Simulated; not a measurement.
# H_C in SiC (P6_3mc), charge +4, part 2 of 2

Wanted: the geometry of H_C at charge +4 in SiC (P6_3mc), and the states that it brings. We take a cell of 108 host atoms with 1 C taken out and 1 H put in.

Plane-wave PAW DFT, r2SCAN; relaxation and single points of a defect supercell at fixed charge in a uniform background.

So far: Starting point; Geometry, r2SCAN.

### Step 2. Geometry, r2SCAN (continued)

Level of this step: plane-wave PAW DFT, r2SCAN; relaxation of all atoms of a defect supercell at fixed charge in a uniform background; PAW set soft_1.

The steps of the relaxation:

```
step  energy less that of the first step (eV)  largest force component (eV/Å)
   1                                   0.0000                          3.9657
   2                                  -4.3639                          1.5051
   3                                  -5.7881                          0.4864
   4                                  -5.8545                          0.2298
   5                                  -5.8652                          0.1356
   6                                  -5.9022                          0.2494
   7                                  -5.8762                          0.5565
   8                                  -5.9253                          0.1127
   9                                  -5.9340                          0.0539
  10                                  -5.9359                          0.0382
  11                                  -5.9366                          0.0186
```

Relaxation step 7 was tried and not accepted.

The atoms that moved most (Å, from the sites as typed, ahead of the random displacement, the mean shift of all atoms taken out):

```
 atom      dx      dy      dz  length
 Si51   0.013  -0.007   0.330   0.330
 Si53  -0.262  -0.146  -0.112   0.320
  H59   0.261  -0.127  -0.131   0.319
Si101  -0.004   0.285  -0.108   0.304
 Si89   0.099  -0.055  -0.052   0.124
 Si85   0.023  -0.001   0.051   0.056
 Si37   0.014  -0.016   0.051   0.056
 Si14  -0.037   0.026  -0.027   0.052
```

The largest force component ends at 0.0186 eV/Å, within the tolerance of 0.02 eV/Å. The energy fell by 5.94 eV, counted from the randomly displaced start.

Neighbours of H59 at the end:

| atom | distance (Å) |
| --- | --- |
| Si89 | 1.693 |
| Si101 | 2.287 |
| Si53 | 2.335 |
| Si51 | 2.365 |
| C92 | 2.805 |
| C95 | 2.811 |
| C47 | 2.831 |
| Si50 | 3.043 |
| C107 | 3.071 |
| C104 | 3.082 |

### Step 3. Single point

The relaxed structure is kept and the sampling changed to a 2×2×2 shifted mesh. This run also reports how far each state near the gap is spread, and the spin density at the nuclei.

The sampling is now a 2×2×2 shifted mesh.

qp4_M1.point/input.yaml reads:

```yaml
crystal:
  checkpoint: "../qp4_M1.relax.run"
  host: checkpoint
total_charge: 4
basis:
  ecutwfc: 500
  xc_grid: 2
hamiltonian:
  xc: r2scan
  pseudopotentials: { kind: paw, paw: { folder: soft_1 } }
kpoints:
  mp_grid: { grid: [2, 2, 2], shift: [0.5, 0.5, 0.5] }
magnetization:
  spin_polarized: true
  initial_magnetization: 1
  spin_locking: { lock_magnetization: hard }
scf:
  occupations: { method: fermi_dirac, width: 0.01 }
  max_iter: 100
output:
  forces: true
  eigenvalues: true
  charged_corrections:
    epsilon: [7.09, 7.09, 7.35]
    static_epsilon: [10.43, 10.43, 10.95]
    defect_position: [0.555556, 0.444444, 0.541528]
  eigenstates: { localisation: true }
  populations: true
  efg: {}
  band_densities: [{ bands: [v1, v1] }, { bands: [c1, c1] }]
  write_density: true
  write_potential: true
  volumetric_format: npy
checkpoint:
  read: "../qp4_M1.relax.run"
  write: "../qp4_M1.point.run"
  compress: false
  write_wavefunctions: false
  write_every: 100000
```

Launch:

```sh
> dft run input.yaml --threads 4 --pin off --max-ram 15073MiB --backend cpu --events-out ev --progress --plain --runs-dir out
```

Numbers of over 12 decimals in the logs are rounded to 6 here.

The program printed:

```text
[...]
crystal.checkpoint: the structure is that of <dir>, a `relax` run, at its step 11: its result, under r2scan at a charge of 4 e; 108 atoms read, 0 with a starting moment; crystal.structure_sha256 for this input is
[...]
Crystal: 108 atoms, lattice volume = 1116.095 Å³
Basis set: ecut = 500 eV, 28399 PW (Γ), exchange–correlation on 144×144×240 points (8 copies of the dense FFT grid, shifted against one another)
Bands: 321, of which v1, the nominal top of the filled ones, is band 213 counted from 1 (212 counted from 0)
Symmetry: 1 space group operations
[...]
k-points: 4 of 8 (time reversal used)
[...]
Stability of the state it starts from, as read at its close in the collinear treatment: not read, because the mixer in use, unlike msr1, does not test its closes by its own steps (another_mixer); its run was given moments
Starting moments: Σ|m| = 1 μB on 108 of 108 sites; this step starts from the density that it was given
[...]
SCF iter  11: F=-47932.228042 eV  HF=-47932.228042 eV  |F-HF|=3.77e-9  |Δ(HF+E_count)|=   1.54e-8  Δρ=6.20e-7 (↑5.86e-7 ↓6.20e-7)  dr2=1.28e-8  dr2_τ=5.60e-11  dr2_m=1.85e-10  M=1.000 μB ∫|m|=1.150 μB  ethr=1.00e-11  ⟨swp⟩=7.0  Hψ=12247  notcnv=0
SCF 1 converged in 11 iterations: F = -47932.228042 eV  dr2 = 1.28e-8
[...]
this state was not tested for a lower state beside it, because the mixer in use, unlike msr1, does not test its closes by its own steps (another_mixer; see scf.mixing.algorithm and scf.lower_state_search)
SCF converged after 11 iterations
Magnetization: 1.0000 μB (213.0000 up, 212.0000 down)
Absolute magnetization: 1.1530 μB (∫|ρ↑−ρ↓|, with the PAW one-centre terms)
[...]
Per-site moments (μB) at R_I (Å): [(0.00102768, 0.773632), (-1.8449576588468183e-5, 0.769942), (0.000213673, 0.768678), [... 105 left out ...]
Free energy (F): -47932.228042 eV
[...]
Internal energy: -47932.226032 eV  (E = F + TS)
E sigma→0 (E₀):  -47932.227037 eV
Entropy (-TS):   -0.002010 eV (-0.019 meV/atom)
Fermi energy:    9.221039 (↑ 10.095401, ↓ 9.127481) eV
[...]
--- Forces (eV/Å), atoms counted from 1 ---
  atom   1  Si    -0.04568587    -0.02067899    -0.03166796
  atom   2  Si    -0.02441150     0.02895670    -0.00510487
  [... 20 atoms left out ...]
  atom  23  C     -0.09067475    -0.03988414    -0.00916537
  [... 23 atoms left out ...]
  atom  47  C      0.00546605     0.05139288    -0.01900602
  [... 3 atoms left out ...]
  atom  51  Si     0.05307369    -0.01585366     0.02511398
  [... 1 atom left out ...]
  atom  53  Si     0.09118256     0.13838675    -0.01087588
  [... 3 atoms left out ...]
  atom  57  C     -0.00723902    -0.00184143    -0.01688730
  [... 1 atom left out ...]
  atom  59  H     -0.10697268     0.05155157     0.00014376
  [... 11 atoms left out ...]
  atom  71  C      0.00381530     0.08685162    -0.00687580
  [... 17 atoms left out ...]
  atom  89  Si     0.13590744    -0.07823989     0.00361548
  [... 5 atoms left out ...]
  atom  95  C     -0.06021258    -0.01695453    -0.02485546
  [... 5 atoms left out ...]
  atom 101  Si    -0.07848474    -0.10690718    -0.01846408
  [... 7 atoms left out ...]
  max |Σ_I F_I| component: 3.70e-2 eV/Å
--- PAW observables at the nuclei: V_zz in 10²¹ V/m², potentials from the cell's mean, atoms counted from 1 ---
  [... 44 lines on atoms farther from the defect left out ...]
  atom  23  C  V_zz =    +0.885662   η = 0.9639   by run symmetry: allowed
            electrostatic potential = -417.801321 V   contact ρ = 865.773943 e/Å³   contact ρ_s (e/Å³): all electrons +0.000851, valence +0.002822
  [... 46 lines on atoms farther from the defect left out ...]
  atom  47  C  V_zz =    +0.701027   η = 0.7155   by run symmetry: allowed
[...]
atom  51  Si V_zz =   +12.991827   η = 0.0116   by run symmetry: allowed
[...]
atom  53  Si V_zz =   +13.250776   η = 0.0590   by run symmetry: allowed
[...]
atom  57  C  V_zz =    -0.836098   η = 0.8700   by run symmetry: allowed
[...]
atom  59  H  V_zz =    +0.644232   η = 0.0281   by run symmetry: allowed
[...]
atom  71  C  V_zz =    +0.901551   η = 0.9114   by run symmetry: allowed
[...]
atom  89  Si V_zz =    +7.856725   η = 0.1079   by run symmetry: allowed
[...]
atom  95  C  V_zz =    +0.675493   η = 0.7418   by run symmetry: allowed
[...]
atom 101  Si V_zz =   +13.112897   η = 0.0609   by run symmetry: allowed
[...]
F Makov-Payne    = n/a  (the rows are of the electrons' constant alone; dft place-levels tells what screens the charge)
[...]
--- Band table (eV; the first three rows and the last of 8) ---
[...]
[... further k-points left out ...]
--- Löwdin populations: 108 sites ---
  site symbol       q [e]    m [muB]
     0     Si      2.9042    -0.0018
     1     Si      2.9055    -0.0021
  [... 20 atoms left out ...]
    22      C      4.9330     0.0024
  [... 23 atoms left out ...]
    46      C      4.9337     0.0026
  [... 3 atoms left out ...]
    50     Si      2.9067     0.0008
  [... 1 atom left out ...]
    52     Si      2.8980     0.0006
  [... 3 atoms left out ...]
    56      C      4.9361     0.0031
  [... 1 atom left out ...]
    58      H      1.1587    -0.0001
  [... 11 atoms left out ...]
    70      C      4.9327     0.0024
  [... 17 atoms left out ...]
    88     Si      2.9916    -0.0003
  [... 5 atoms left out ...]
    94      C      4.9342     0.0027
  [... 5 atoms left out ...]
   100     Si      2.9015     0.0005
  [... 7 atoms left out ...]
  spilling = 0.010041 (of n_electrons = 425.000000)
--- Band densities, each state counted as filled ---
  window                                       electrons  max residual (eV)  cut levels
  bands: [v1, v1]                    1.000000 + 1.000000             1.2e-4           0
  bands: [c1, c1]                    1.000000 + 1.000000             1.7e-4           0
```

The job ended after 7.5 min (4 threads of Arm Neoverse V2, shared host; peak memory 9.1 GiB; 30 min of CPU time).

Reading the cycles: dr2 is the Hartree energy of the density residual (eV), the measure of convergence; HF is the Harris–Foulkes estimate of the energy, which meets the free energy F at convergence.

Under r2SCAN at a 2×2×2 shifted mesh the largest force component on this structure is 0.19 eV/Å, so it isn't at rest in these settings.

From eigenstates.tsv, first k-point; energies on the run's zero. The participation number counts the atoms that a state is spread over, of 108; bands count from 0.

| spin | band | energy (eV) | occupation | participation | largest share on | share |
| --- | --- | --- | --- | --- | --- | --- |
| down | 206 | 8.561 | 1.00 | 54.0 | C19 | 0.03 |
| down | 207 | 8.665 | 1.00 | 65.3 | C79 | 0.03 |
| down | 208 | 8.712 | 1.00 | 54.2 | C58 | 0.05 |
| down | 209 | 8.805 | 1.00 | 63.6 | C10 | 0.04 |
| down | 210 | 8.881 | 1.00 | 64.3 | C24 | 0.04 |
| down | 211 | 8.950 | 1.00 | 59.4 | C7 | 0.03 |
| down | 212 | 9.158 | 0.05 | 54.8 | C36 | 0.03 |
| down | 213 | 10.981 | 0.00 | 13.5 | Si53 | 0.15 |
| down | 214 | 11.161 | 0.00 | 16.2 | H59 | 0.14 |
| down | 215 | 11.543 | 0.00 | 12.7 | Si51 | 0.22 |
| down | 216 | 12.121 | 0.00 | 61.8 | Si89 | 0.05 |
| up | 207 | 8.618 | 1.00 | 66.9 | C72 | 0.03 |
| up | 208 | 8.678 | 1.00 | 57.4 | C58 | 0.04 |
| up | 209 | 8.775 | 1.00 | 65.0 | C10 | 0.03 |
| up | 210 | 8.853 | 1.00 | 64.5 | C24 | 0.04 |
| up | 211 | 8.923 | 1.00 | 59.4 | C7 | 0.03 |
| up | 212 | 9.098 | 1.00 | 58.2 | C36 | 0.03 |
| up | 213 | 10.977 | 0.00 | 13.5 | Si53 | 0.15 |
| up | 214 | 11.157 | 0.00 | 16.2 | H59 | 0.14 |
| up | 215 | 11.537 | 0.00 | 12.7 | Si51 | 0.22 |
| up | 216 | 12.116 | 0.00 | 62.4 | Si89 | 0.05 |
| up | 217 | 12.337 | 0.00 | 100.1 | H59 | 0.02 |

Löwdin populations of the atoms near the centre, and their excess over far atoms of the same element, which can also hold differences between inequivalent host sites (the log counts sites from 0):

| atom | distance from the centre (Å) | electrons | excess |
| --- | --- | --- | --- |
| H59 | 0.32 | 1.159 | - |
| Si89 | 2.01 | 2.992 | 0.077 |
| Si101 | 2.19 | 2.902 | -0.014 |
| Si53 | 2.21 | 2.898 | -0.017 |
| Si51 | 2.21 | 2.907 | -0.008 |
| C47 | 3.06 | 4.934 | -0.013 |
| C95 | 3.06 | 4.934 | -0.013 |
| C57 | 3.07 | 4.936 | -0.011 |

The atoms' spheres hold 0.71 of the 1 μB, none over 0.04 μB.

Isotropic hyperfine couplings from the contact spin densities (Fermi contact term with core polarisation, no dipolar part), the largest:

| atom | isotope | distance from the centre (Å) | contact spin density (e/Å³) | A (MHz) |
| --- | --- | --- | --- | --- |
| Si6 | 29Si | 8.36 | -0.0807 | 10.6 |
| Si18 | 29Si | 8.36 | -0.0798 | 10.5 |
| Si78 | 29Si | 8.36 | -0.0791 | 10.4 |
| Si76 | 29Si | 6.69 | -0.0752 | 9.9 |
| Si66 | 29Si | 7.78 | -0.0745 | 9.8 |
| Si30 | 29Si | 7.78 | -0.0744 | 9.8 |
| Si4 | 29Si | 6.70 | -0.0743 | 9.8 |
| Si16 | 29Si | 7.37 | -0.0740 | 9.8 |
| Si102 | 29Si | 7.15 | -0.0740 | 9.7 |
| Si100 | 29Si | 6.70 | -0.0739 | 9.7 |

Spin density in the ac plane at fractional y = 0.444, through the centre, with atoms of Si and C and H within 0.45 Å of it.

Values in units of 1e-3 e/Å³, 13 rows by 16 columns, each cell a mean:
```
 0.1  0.1 -0.2 -0.2 -0.2  0.0  0.2 -0.1 -0.2 -0.2 -0.1  0.2  0.0 -0.2 -0.2 -0.2
 2.6  3.9  0.8 -0.1  0.0  1.1  3.5  1.5 -0.1 -0.1  0.5  2.8  2.2  0.1 -0.1  0.2
 0.8  1.0  0.1 -0.1  0.0  0.4  1.0  0.3 -0.1 -0.1  0.2  0.9  0.6  0.0 -0.1  0.0
 0.5  0.3  0.0  0.0  0.0  0.2  0.2  0.1  0.1  0.1  0.2  0.2  0.1  0.0  0.0  0.1
 0.2  0.1 -0.1  0.2  0.2  0.1  0.1  0.1  0.1  0.1  0.1  0.1  0.0  0.1  0.2  0.1
 0.0  0.0  0.1  1.1  0.6  0.0  0.0  0.0  0.1  0.0  0.0  0.0  0.0  0.5  1.3  0.2
 0.0  0.0  0.1  0.7  0.4  0.0  0.1  0.1  0.0 -0.1  0.0  0.0  0.0  0.3  0.9  0.2
 0.2  0.4  0.1 -0.1 -0.1  0.1  0.3  0.2  0.0 -0.1  0.0  0.3  0.3  0.0 -0.1 -0.1
 0.6  0.7  0.1 -0.1  0.0  0.3  0.5  0.2 -0.1  0.0  0.2  0.6  0.4 -0.1 -0.1  0.1
 0.3  0.0  0.6  1.6  3.7  0.9 -0.1  0.5  0.9  2.9  1.6  0.0  0.1  0.7  3.0  3.0
 0.3  0.5  6.8  8.8  5.4  1.2 -0.1  3.7  8.6  5.3  2.4 -0.2  2.1  9.9  7.4  4.4
 0.7  0.8  0.1  0.0 -0.1  0.4  0.9  0.3  0.0 -0.1  0.1  0.9  0.5  0.1 -0.1 -0.1
 5.6  5.6  0.7 -0.3  0.0  3.4  6.7  1.9 -0.2 -0.2  1.6  6.3  3.5  0.1 -0.3  0.5
```
Columns run along a (9.2 Å), rows up along c (15.1 Å). Atoms in or near the plane, at fractional coordinates: Si at (0.22, 0.33), Si at (0.22, 0.67), C at (0.22, 0.21), C at (0.22, 0.54), Si at (0.55, 0.33), Si at (0.56, 0.69), C at (0.55, 0.21), H at (0.58, 0.53), Si at (0.89, 0.33), Si at (0.89, 0.67), C at (0.89, 0.21), C at (0.89, 0.54).

Valence density in the ac plane at fractional y = 0.444, through the centre, with atoms of Si and C and H within 0.45 Å of it. It is the smooth field of the valence electrons, not physical close to the nuclei.

Values in e/Å³, 13 rows by 16 columns, each cell a mean:
```
0.3 0.3 0.1 0.1 0.1 0.2 0.3 0.2 0.1 0.1 0.2 0.3 0.2 0.1 0.1 0.1
0.6 0.6 0.2 0.1 0.1 0.4 0.7 0.4 0.1 0.1 0.3 0.6 0.5 0.2 0.1 0.2
0.3 0.3 0.2 0.1 0.1 0.3 0.4 0.2 0.1 0.1 0.2 0.3 0.3 0.1 0.1 0.1
0.4 0.4 0.3 0.2 0.3 0.4 0.4 0.4 0.3 0.2 0.4 0.4 0.4 0.3 0.2 0.3
0.3 0.3 0.3 0.3 0.3 0.3 0.2 0.3 0.2 0.2 0.3 0.2 0.3 0.3 0.3 0.3
0.2 0.2 0.7 1.4 1.1 0.3 0.1 0.1 0.2 0.5 0.2 0.1 0.3 1.0 1.4 0.8
0.3 0.3 0.5 0.8 0.7 0.4 0.2 0.1 0.2 0.5 0.3 0.2 0.4 0.7 0.9 0.6
0.3 0.3 0.2 0.2 0.2 0.3 0.3 0.2 0.2 0.2 0.2 0.3 0.3 0.2 0.2 0.2
0.4 0.4 0.4 0.2 0.3 0.4 0.4 0.4 0.2 0.2 0.4 0.4 0.4 0.3 0.2 0.4
0.2 0.2 0.5 1.0 0.7 0.2 0.1 0.3 0.9 0.9 0.4 0.1 0.2 0.7 1.0 0.5
0.3 0.3 0.8 1.3 1.1 0.5 0.3 0.6 1.2 1.2 0.6 0.3 0.4 1.1 1.3 0.9
0.2 0.3 0.2 0.1 0.1 0.2 0.3 0.2 0.1 0.1 0.2 0.3 0.2 0.1 0.1 0.2
0.6 0.6 0.3 0.1 0.1 0.5 0.7 0.4 0.1 0.1 0.3 0.7 0.5 0.2 0.1 0.2
```
Columns run along a (9.2 Å), rows up along c (15.1 Å). Atoms in or near the plane, at fractional coordinates: Si at (0.22, 0.33), Si at (0.22, 0.67), C at (0.22, 0.21), C at (0.22, 0.54), Si at (0.55, 0.33), Si at (0.56, 0.69), C at (0.55, 0.21), H at (0.58, 0.53), Si at (0.89, 0.33), Si at (0.89, 0.67), C at (0.89, 0.21), C at (0.89, 0.54).

Electrostatic potential energy in the ac plane at fractional y = 0.444, through the centre, with atoms of Si and C and H within 0.45 Å of it. With pseudopotentials it is smooth inside the atoms' cores, unlike the true potential.

Values in eV, 13 rows by 16 columns, each cell a mean:
```
  7   7  10  12  11   8   6   9  12  12  10   6   8  11  12  11
  6   6  11  13  12   8   4   9  12  12  10   5   7  11  13  11
  6   5   9  11  11   7   4   7   9  10   8   5   7  10  11  10
  9   9   3  -7  -3   8   9   2 -13 -12  -1   9   9  -1  -7   1
  8   9  -9 -13 -16   4  11   3 -12 -12   0  10   7 -15 -12 -13
 10  10   2 -16  -9  10  11  11   9   0   9  10  10  -6 -17   0
  2   2   5  -5   0   5   6   9   9   2   6   3   4   1  -5   4
 10  10   9   6   8  10  10  10   6   6  10  10  10   8   5   9
  8   8 -13 -14 -18   4   9  -3 -19 -17  -5   9   5 -18 -14 -14
 11  11   3 -13  -4  10  11   8  -9 -10   7  11  10  -3 -14   2
  4   4   0 -18  -9   5   3   5 -14 -15   4   3   5  -7 -18  -2
  8   8  11  13  12  10   8  10  12  13  11   8   9  12  13  12
  5   4  10  12  12   7   3   8  12  12   9   3   6  11  12  11
```
Columns run along a (9.2 Å; values clipped at the 3rd and 97th percentile), rows up along c (15.1 Å). Atoms in or near the plane, at fractional coordinates: Si at (0.22, 0.33), Si at (0.22, 0.67), C at (0.22, 0.21), C at (0.22, 0.54), Si at (0.55, 0.33), Si at (0.56, 0.69), C at (0.55, 0.21), H at (0.58, 0.53), Si at (0.89, 0.33), Si at (0.89, 0.67), C at (0.89, 0.21), C at (0.89, 0.54).

From the caveats of place-levels on the r2SCAN run of this state at a 2×2×2 shifted mesh, each cut to its opening words:

- charge +4 (1 μB): it parts from the run at its places by a charge that spreads by about 1.9 Å along one vector (1.4 Å or more is wide), by its potential at epsilon [7.09, 7.09, [...]
- charge +4 (1 μB): a band-filling correction moves a carrier to the host's band edge, which changes its energy by -0.622 eV
- charge +4 (1 μB): its alignment with the host at atomic sites is doubtful: the mean over the far sites moves by +0.1581 eV from their farther parts to their nearer, more than [...]
- charge +4 (1 μB): its sublattices stand up to 0.0232 Å off the host's, which by the two runs' forces adds about +0.02 eV to its energy against the host's, and moves the band [...]
- charge +4 (1 μB): its moments are held at its close (magnetization.spin_locking), by a field of 0.080 eV a Bohr magneton, and its energy and levels are of the state that this [...]
- charge +4 (1 μB): flagged: stability check not made

### Step 4. What came out

| Quantity | Value |
| --- | --- |
| charge | +4 |
| total moment | 1.00 μB, locked in the input |
| energy gained in the first finished relaxation of this state as set up | 5.94 eV, from the randomly displaced start |
| largest displacement from the ideal sites | 0.33 Å |
| neighbours of H59 | Si 1.69, Si 2.29, Si 2.34, Si 2.37, C 2.80, C 2.81, C 2.83 Å |
| move of H59 off its site | 0.32 Å |
| states at the filling edge | filled in part |

What this shows: At charge +4 the cell relaxes by 5.94 eV from its start (a figure that depends in part on that start) in its first finished relaxation; after the last one (r2SCAN) atoms stand up to 0.33 Å from the ideal sites. place-levels (r2SCAN) holds charge +4 at 1 μB, and puts (+4/+3) at 0.00 eV (with band filling) above the valence top, with a gap of 2.37 eV. The energy fell by 5.937 eV from the randomly displaced start; against the sites as typed, Si51 ends farthest off, by 0.33 Å, once the mean shift is taken out. Against a neutral run at the same places, place-levels reads the difference in charge as wide (1.93 Å where it is widest against the cell, wide from 1.39 Å); the carrier so read can be that of either run. Under r2SCAN at a 2×2×2 shifted mesh, some levels at the filling edge are filled in part, under a smearing of 0.01 eV. Under r2SCAN at a 2×2×2 shifted mesh, the place-levels run that reads this state adds a band-filling term of -0.62 eV, which it does where it finds carriers beyond a band edge of the host. Under r2SCAN the spin or a carrier reads as spread out; as far as it is, those hyperfine couplings shrink as the cell grows and aren't those of a centre alone. What this leaves open: r2SCAN makes the gap too small and tends to spread out bound carriers; force components of up to 0.19 eV/Å remain in a run at the final settings.

[Logs are printed without paths, hosts, clocks, repeated set-up lines and the standing remarks that a program may print on its own settings, such as how far it seeks lower states.]

[Hosts, paths, dates, database ids (printed as entryN), source tags and the programs' standing remarks are cut or masked in the printed files.]

[A defect's name tells the site on which it was built; relaxed atoms can leave that site.]

[For some hosts the program warned that the k-mesh of the response run may be too coarse for force constants and the static dielectric constant; such warnings are not shown here.]
